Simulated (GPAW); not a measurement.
**Dielectric function and optical constants of CsSnBr3**

Aim: the dielectric function of CsSnBr3, and the optical constants that follow from it.

Program: GPAW 26.7.0. Level of theory: DFT, PBE, plane-wave PAW (GPAW data sets), scalar-relativistic, RPA, optical limit. Results are calculated unless marked as measured.

### 1. Starting point

Symmetry: Pm-3m, No. 221, cubic system. Conventional cell: a = 5.839 Å, b = 5.839 Å, c = 5.839 Å, α = 90.00°, β = 90.00°, γ = 90.00°. Cs has 12 Br at 4.13 Å nearest. Sn has 6 Br at 2.92 Å nearest. Nearest to Br lie 2 Sn at 2.92 Å and 4 Cs at 4.13 Å. Farther neighbours and most contacts between anions are not listed.

Structure file:

```cif
data_structure
_symmetry_space_group_name_H-M 'P 1'
_symmetry_Int_Tables_number 1
_cell_length_a 5.8390
_cell_length_b 5.8390
_cell_length_c 5.8390
_cell_angle_alpha 90.000
_cell_angle_beta 90.000
_cell_angle_gamma 90.000
_cell_volume 199.07
loop_
_atom_site_label
_atom_site_type_symbol
_atom_site_fract_x
_atom_site_fract_y
_atom_site_fract_z
_atom_site_occupancy
Cs1 Cs 0.00000 0.00000 0.00000 1
Sn2 Sn 0.50000 0.50000 0.50000 1
Br3 Br 0.00000 0.50000 0.50000 1
Br4 Br 0.50000 0.50000 0.00000 1
Br5 Br 0.50000 0.00000 0.50000 1
```

### 2. Ground state

First the ground state: is it a metal or has it a gap?

This step: DFT, PBE, plane-wave PAW (GPAW data sets), scalar-relativistic, ground state (GPAW 26.7.0).

gs.py

```python
from ase import Atoms
from ase.dft.bandgap import bandgap
from gpaw import GPAW, PW, FermiDirac

atoms = Atoms(['Cs', 'Sn', 'Br', 'Br', 'Br'],
              cell=[[5.839005610000, 0.000000000000, 0.000000000000],
                    [0.000000000000, 5.839005610000, 0.000000000000],
                    [0.000000000000, 0.000000000000, 5.839005610000]],
              scaled_positions=[[0.000000000000, 0.000000000000, 0.000000000000],
                                [0.500000000000, 0.500000000000, 0.500000000000],
                                [0.000000000000, 0.500000000000, 0.500000000000],
                                [0.500000000000, 0.500000000000, 0.000000000000],
                                [0.500000000000, 0.000000000000, 0.500000000000]],
              pbc=[True, True, True])
atoms.calc = GPAW(mode=PW(400), xc='PBE', kpts={'size': (4, 4, 4), 'gamma': True},
                  occupations=FermiDirac(0.05), maxiter=150, txt='gs.txt')
print('energy (eV)', atoms.get_potential_energy())
print('Fermi level (eV)', atoms.calc.get_fermi_level())
print('valence electrons', atoms.calc.get_number_of_electrons())
print('gap (eV)', bandgap(atoms.calc, output=None)[0])
print('direct gap (eV)', bandgap(atoms.calc, direct=True, output=None)[0])
atoms.calc.write('gs.gpw')
```

Launch:

```console
OMP_NUM_THREADS=1 python gs.py
```

Numbers of over 12 decimals in the logs are rounded to 6 here.

Log:

```text
__  _  _
 | _ |_)|_||  |
 |__||  | ||/\| - 26.7.0

Versions:
  Python: 3.12.14
  ASE:    3.29.0
  Numpy:  2.5.5
  Scipy:  1.18.1
  Libxc:  7.0.0

Input parameters:
  mode=PW(ecut=400.0),
  kpts=MonkhorstPack(size=(4, 4, 4), gamma=True),
  maxiter=150,
  occupations=Occupations(name='fermi-dirac', width=0.05, fixmagmom=False),
  xc=XC(name='PBE')

Diagonalizing LCAO Hamiltonian
Converting LCAO to pw mode
     .-------------.
    /|             |
   / |             |
  /  |             |
 *   |             |
 | Br|    Sn       |
 |   |             |
 |   .--Br---------.
 |  /             /
 | /      Br     /
 |/             /
 Cs------------*

Atoms  # Å, Bohr magnetons
|   | symbol |        x |        y |        z |    initial magnetic moments |
| 0 |     Cs | 0.000000 | 0.000000 | 0.000000 | ( 0.0000,  0.0000,  0.0000) |
| 1 |     Sn | 2.919503 | 2.919503 | 2.919503 | ( 0.0000,  0.0000,  0.0000) |
| 2 |     Br | 0.000000 | 2.919503 | 2.919503 | ( 0.0000,  0.0000,  0.0000) |
| 3 |     Br | 2.919503 | 2.919503 | 0.000000 | ( 0.0000,  0.0000,  0.0000) |
| 4 |     Br | 2.919503 | 0.000000 | 2.919503 | ( 0.0000,  0.0000,  0.0000) |

Unit cell  # Å
| periodic |        x |        y |        z |  lengths |    angles |
|      yes | 5.839006 | 0.000000 | 0.000000 | 5.839006 | 90.000000 |
|      yes | 0.000000 | 5.839006 | 0.000000 | 5.839006 | 90.000000 |
|      yes | 0.000000 | 0.000000 | 5.839006 | 5.839006 | 90.000000 |

Number of symmetries: 48
Symmetry operations  # r_c * U_cc + t_c -> r_c
|    | kind |            matrix            |
|  0 |  E   |  1, 0, 0,  0, 1, 0,  0, 0, 1 |
|  1 |  σ   |  1, 0, 0,  0, 1, 0,  0, 0,-1 |
|  2 |  σ   |  1, 0, 0,  0, 0, 1,  0, 1, 0 |
|  3 |  C4  |  1, 0, 0,  0, 0, 1,  0,-1, 0 |
|  4 |  C4  |  1, 0, 0,  0, 0,-1,  0, 1, 0 |
|  5 |  σ   |  1, 0, 0,  0, 0,-1,  0,-1, 0 |
|  6 |  σ   |  1, 0, 0,  0,-1, 0,  0, 0, 1 |
|  7 |  C2  |  1, 0, 0,  0,-1, 0,  0, 0,-1 |
|  8 |  σ   |  0, 1, 0,  1, 0, 0,  0, 0, 1 |
|  9 |  C2  |  0, 1, 0,  1, 0, 0,  0, 0,-1 |
| 10 |  C3  |  0, 1, 0,  0, 0, 1,  1, 0, 0 |
| 11 |  S6  |  0, 1, 0,  0, 0, 1, -1, 0, 0 |
| 12 |  S6  |  0, 1, 0,  0, 0,-1,  1, 0, 0 |
| 13 |  C3  |  0, 1, 0,  0, 0,-1, -1, 0, 0 |
| 14 |  C4  |  0, 1, 0, -1, 0, 0,  0, 0, 1 |
| 15 |  S4  |  0, 1, 0, -1, 0, 0,  0, 0,-1 |
| 16 |  C3  |  0, 0, 1,  1, 0, 0,  0, 1, 0 |
| 17 |  S6  |  0, 0, 1,  1, 0, 0,  0,-1, 0 |
| 18 |  σ   |  0, 0, 1,  0, 1, 0,  1, 0, 0 |
| 19 |  C4  |  0, 0, 1,  0, 1, 0, -1, 0, 0 |
| 20 |  C2  |  0, 0, 1,  0,-1, 0,  1, 0, 0 |
| 21 |  S4  |  0, 0, 1,  0,-1, 0, -1, 0, 0 |
| 22 |  S6  |  0, 0, 1, -1, 0, 0,  0, 1, 0 |
| 23 |  C3  |  0, 0, 1, -1, 0, 0,  0,-1, 0 |
| 24 |  S6  |  0, 0,-1,  1, 0, 0,  0, 1, 0 |
| 25 |  C3  |  0, 0,-1,  1, 0, 0,  0,-1, 0 |
| 26 |  C4  |  0, 0,-1,  0, 1, 0,  1, 0, 0 |
| 27 |  σ   |  0, 0,-1,  0, 1, 0, -1, 0, 0 |
| 28 |  S4  |  0, 0,-1,  0,-1, 0,  1, 0, 0 |
| 29 |  C2  |  0, 0,-1,  0,-1, 0, -1, 0, 0 |
| 30 |  C3  |  0, 0,-1, -1, 0, 0,  0, 1, 0 |
| 31 |  S6  |  0, 0,-1, -1, 0, 0,  0,-1, 0 |
| 32 |  C4  |  0,-1, 0,  1, 0, 0,  0, 0, 1 |
| 33 |  S4  |  0,-1, 0,  1, 0, 0,  0, 0,-1 |
| 34 |  S6  |  0,-1, 0,  0, 0, 1,  1, 0, 0 |
| 35 |  C3  |  0,-1, 0,  0, 0, 1, -1, 0, 0 |
| 36 |  C3  |  0,-1, 0,  0, 0,-1,  1, 0, 0 |
| 37 |  S6  |  0,-1, 0,  0, 0,-1, -1, 0, 0 |
| 38 |  σ   |  0,-1, 0, -1, 0, 0,  0, 0, 1 |
| 39 |  C2  |  0,-1, 0, -1, 0, 0,  0, 0,-1 |
| 40 |  σ   | -1, 0, 0,  0, 1, 0,  0, 0, 1 |
| 41 |  C2  | -1, 0, 0,  0, 1, 0,  0, 0,-1 |
| 42 |  C2  | -1, 0, 0,  0, 0, 1,  0, 1, 0 |
| 43 |  S4  | -1, 0, 0,  0, 0, 1,  0,-1, 0 |
| 44 |  S4  | -1, 0, 0,  0, 0,-1,  0, 1, 0 |
| 45 |  C2  | -1, 0, 0,  0, 0,-1,  0,-1, 0 |
| 46 |  C2  | -1, 0, 0,  0,-1, 0,  0, 0, 1 |
| 47 |  i   | -1, 0, 0,  0,-1, 0,  0, 0,-1 |

BZ-sampling:
  Number of BZ points: 64
  Number of IBZ points: 10

  Monkhorst-Pack size: [4, 4, 4]
  Monkhorst-Pack shift: [0.125, 0.125, 0.125]

K-points  # in reciprocal-cell coordinates
|   |                                coordinates |     weight |
| 0 | (  0.00000000,   0.00000000,   0.00000000) | 0.01562500 |
| 1 | (  0.25000000,   0.00000000,   0.00000000) | 0.09375000 |
| 2 | (  0.25000000,   0.25000000,   0.00000000) | 0.18750000 |
| 3 | (  0.25000000,   0.25000000,   0.25000000) | 0.12500000 |
| 4 | (  0.50000000,   0.00000000,   0.00000000) | 0.04687500 |
| 5 | (  0.50000000,   0.25000000,   0.00000000) | 0.18750000 |
| 6 | (  0.50000000,   0.25000000,   0.25000000) | 0.18750000 |
| 7 | (  0.50000000,   0.50000000,   0.00000000) | 0.04687500 |
| 8 | (  0.50000000,   0.50000000,   0.25000000) | 0.09375000 |
| 9 | (  0.50000000,   0.50000000,   0.50000000) | 0.01562500 |

Plane wave coefficients: 3695
Cutoff: 400.0 eV

Spin-components: 1 (collinear spins)
Bands:           26
Projectors:      26
Spin-degeneracy: 2
Datatype:        complex128

Parallelization:
  kpt:    1
  domain: 1
  band:   1

Density:
  Valence electrons: 44.0
  Components: 1
  Grid points: [27 27 27]
  Charge: 0.0  # |e|

Potential:
  Grid points: [27 27 27]

species:
  Cs:
    name:    Caesium
    id:
    Z:       55.0
    valence: 9
    core:    46
    charge:  0.0  # [|e|]
    compensation charges:
      type: gauss
      rc: 0.33  # [Å]
      lmax: 2
    cutoffs:
      filter: 2.06  # [Å]
      core: 2.51  # [Å]
    projectors
    | kind |    occ | energy [eV] | rcut [Å] |
    |   5s |  2.000 |     -26.706 |    1.164 |
    |   6s |  1.000 |      -2.085 |    1.164 |
    |   5p |  6.000 |     -13.523 |    1.058 |
    |    p |        |      13.688 |    1.058 |
    |    d |        |       0.000 |    1.058 |

    Using partial waves for Cs as LCAO basis

  Sn:
    name:    Tin
    id:
    Z:       50.0
    valence: 14
    core:    36
    charge:  0.0  # [|e|]
    compensation charges:
      type: gauss
      rc: 0.38  # [Å]
      lmax: 2
    cutoffs:
      filter: 2.23  # [Å]
      core: 2.35  # [Å]
    projectors
    | kind |    occ | energy [eV] | rcut [Å] |
    |   5s |  2.000 |     -10.538 |    1.201 |
    |   5p |  2.000 |      -3.696 |    1.270 |
    |   4d | 10.000 |     -25.845 |    1.185 |
    |    s |        |      16.674 |    1.201 |
    |    p |        |      23.515 |    1.270 |
    |    d |        |       1.367 |    1.185 |

    Using partial waves for Sn as LCAO basis

  Br:
    name:    Bromine
    id:
    Z:       35.0
    valence: 7
    core:    28
    charge:  0.0  # [|e|]
    compensation charges:
      type: gauss
      rc: 0.35  # [Å]
      lmax: 2
    cutoffs:
      filter: 1.98  # [Å]
      core: 2.38  # [Å]
    projectors
    | kind |    occ | energy [eV] | rcut [Å] |
    |   4s |  2.000 |     -20.121 |    1.111 |
    |   4p |  5.000 |      -7.861 |    1.111 |
    |    s |        |       7.091 |    1.111 |
    |    p |        |      19.351 |    1.111 |
    |    d |        |       0.000 |    1.111 |

    Using partial waves for Br as LCAO basis

Reference energy: -592517.512981  # eV

eigensolver:
  PPCG
  Converge bands: occupied
  niter=2

density mixing:
  MSR1-Mixer
  Pratt-step length: 0.05
  Maximum mixing coefficient: 0.75
  Old densities: 10
  SVD Regularization: 0.005
  Good broyden scale: 1.0
  Trust region scale: 1.0
  Backstep threshold: 4.0
  History deletion threshold: 6.0
  Fourier metric: weight=20.0, sigma=0.015

occupation numbers:
  Fermi-Dirac:
    width: 0.0500  # eV

poisson solver:
  ecut: 3200.0  # eV

xc functional:
  name: PBE with 2 nearest neighbor stencil

convergence criteria:
- Maximum [total energy] change in last 3 cyles: 0.0005 eV / valence electron
- Maximum integral of absolute [dens]ity change: 0.0001 electrons / valence electron
- Maximum integral of absolute [eigenst]ate change: 4e-08 eV^2 / valence electron
maximum number of iterations: 150

SCF iterations
|iter     |      energy | eigst |  dens |
|iter:   1||  -16.227020 | -0.33 |       |
|iter:   2||  -16.139280 | -2.27 | -1.31 |
|iter:   3||  -15.758890 | -1.77 | -1.35 |
|iter:   4||  -15.760752 | -3.52 | -1.93 |
|iter:   5||  -15.762451c| -4.43 | -2.33 |
|iter:   6||  -15.762581c| -5.54 | -3.10 |
|iter:   7||  -15.762593c| -6.76 | -3.65 |
|iter:   8||  -15.762593c| -7.88c| -4.36c|

Converged in 8 steps
SCF loop duration: 11.015 s (1.377 s/step)
Energy contributions relative to reference atoms: (reference = -592517.512981)

Energy contributions:
  Kinetic:          27.425352
  Coulomb:         -27.498376
  Zero:             -0.110427
  External:          0.000000
  Xc:              -15.579017
  Entropy:          -0.000251
  Spinorbit:         0.000000
  ----------------------------
  Free energy:     -15.762719
  Extrapolated:    -15.762593

dipole moment: (-56.054736, -56.054736, -56.054736)  # |e|*Ang

Fermi level: 3.572
Eigenvalues  # (at kpt = [0.000, 0.000, 0.000])
| band index |      eig [eV] | occ [0-2] |
|          0 |       -18.887 |     2.000 |
|        ... |               |           |
|         14 |        -1.880 |     2.000 |
|         15 |        -1.880 |     2.000 |
|         16 |         0.355 |     2.000 |
|         17 |         0.355 |     2.000 |
|         18 |         0.355 |     2.000 |
|         19 |         0.484 |     2.000 |
|         20 |         0.484 |     2.000 |
|         21 |         0.484 |     2.000 |
|         22 |         5.605 |     0.000 |
|         23 |         8.260 |     0.000 |
|         24 |         8.260 |     0.000 |
|         25 |         8.260 |     0.000 |

Gap: 0.485 eV
Transition (v -> c):
  (s=0, k=9, n=21, [0.50, 0.50, 0.50]) -> (s=0, k=9, n=22, [0.50, 0.50, 0.50])
No difference between direct/indirect transitions

--- standard output ---
energy (eV) -15.762593
Fermi level (eV) 3.571610
valence electrons 44.0
gap (eV) 0.484754
direct gap (eV) 0.484754
```

Elapsed: 12 s, on 1 thread of Arm Neoverse V2, shared host; peak memory 0.18 GiB.

Numbers from this step:

```
energy                 : -15.76 eV
Fermi energy           : 3.572 eV
gap on the k-mesh      : 0.4848 eV
direct gap on the mesh : 0.4848 eV
electrons              : 44
```

There is a gap, 0.48 eV on this mesh (points off the mesh can give less), so no carriers' term is needed.

### 3. Bands for the response

The response needs many more empty bands than the density does.

This step: DFT, PBE, plane-wave PAW (GPAW data sets), scalar-relativistic, bands at fixed density (GPAW 26.7.0).

nscf.py

```python
from ase.dft.bandgap import bandgap
from gpaw import GPAW, FermiDirac

calc = GPAW('gs.gpw').fixed_density(kpts={'size': (6, 6, 6), 'gamma': True}, nbands=91, convergence={'bands': 85},
                                    occupations=FermiDirac(0.001), txt='nscf.txt')
print('gap (eV)', bandgap(calc, output=None)[0])
print('direct gap (eV)', bandgap(calc, direct=True, output=None)[0])
print('top band over the Fermi level (eV)', min(calc.get_eigenvalues(kpt=k)[84] for k in range(len(calc.get_ibz_k_points()))) - calc.get_fermi_level())
calc.write('full.gpw', mode='all')
```

Launch:

```console
OMP_NUM_THREADS=1 python nscf.py
```

Log:

```text
Diagonalizing LCAO Hamiltonian
Converting LCAO to pw mode
convergence criteria:
- Maximum integral of absolute [eigenst]ate change: 4e-08 eV^2 / valence electron
maximum number of iterations: 150

SCF iterations
|iter     |      energy | eigst |  dens |
|iter:   1||             | +3.52 |       |
|iter:   2||             | +2.32 |       |
|iter:   3||             | +1.42 |       |
|iter:   4||             | +0.47 |       |
|iter:   5||             | -0.27 |       |
|iter:   6||             | -0.90 |       |
|iter:   7||             | -1.47 |       |
|iter:   8||             | -2.03 |       |
|iter:   9||             | -2.63 |       |
|iter:  10||             | -3.18 |       |
|iter:  11||             | -3.74 |       |
|iter:  12||             | -4.24 |       |
|iter:  13||             | -4.77 |       |
|iter:  14||             | -5.27 |       |
|iter:  15||             | -5.79 |       |
|iter:  16||             | -6.30 |       |
|iter:  17||             | -6.76 |       |
|iter:  18||             | -7.13 |       |
|iter:  19||             | -7.35 |       |
|iter:  20||             | -7.55c|       |
SCF steps: 20
  __  _  _
 | _ |_)|_||  |
 |__||  | ||/\| - 26.7.0

Versions:
  Python: 3.12.14
  ASE:    3.29.0
  Numpy:  2.5.5
  Scipy:  1.18.1
  Libxc:  7.0.0

Input parameters:
  mode=PW(ecut=400.0),
  convergence={'bands': 85},
  gpts=array([27, 27, 27]),
  kpts=MonkhorstPack(size=(6, 6, 6), gamma=True),
  maxiter=150,
  nbands=91,
  occupations=Occupations(name='fermi-dirac', width=0.001, fixmagmom=False),
  parallel={},
  xc=XC(name='PBE')

--- standard output ---
gap (eV) 0.484754
direct gap (eV) 0.484754
top band over the Fermi level (eV) 22.299189
```

Elapsed: 3.1 min, on 1 thread; peak memory 0.31 GiB.

(Part 1 of 2 ends here.)

[Machine, clock and banner lines and Python warnings are left out of the logs.]

[Logs are printed without paths, hosts, clocks, repeated set-up lines and the standing remarks that a program may print on its own settings, such as how far it seeks lower states.]

[Hosts, paths, dates, database ids (printed as entryN), source tags and the programs' standing remarks are cut or masked in the printed files.]
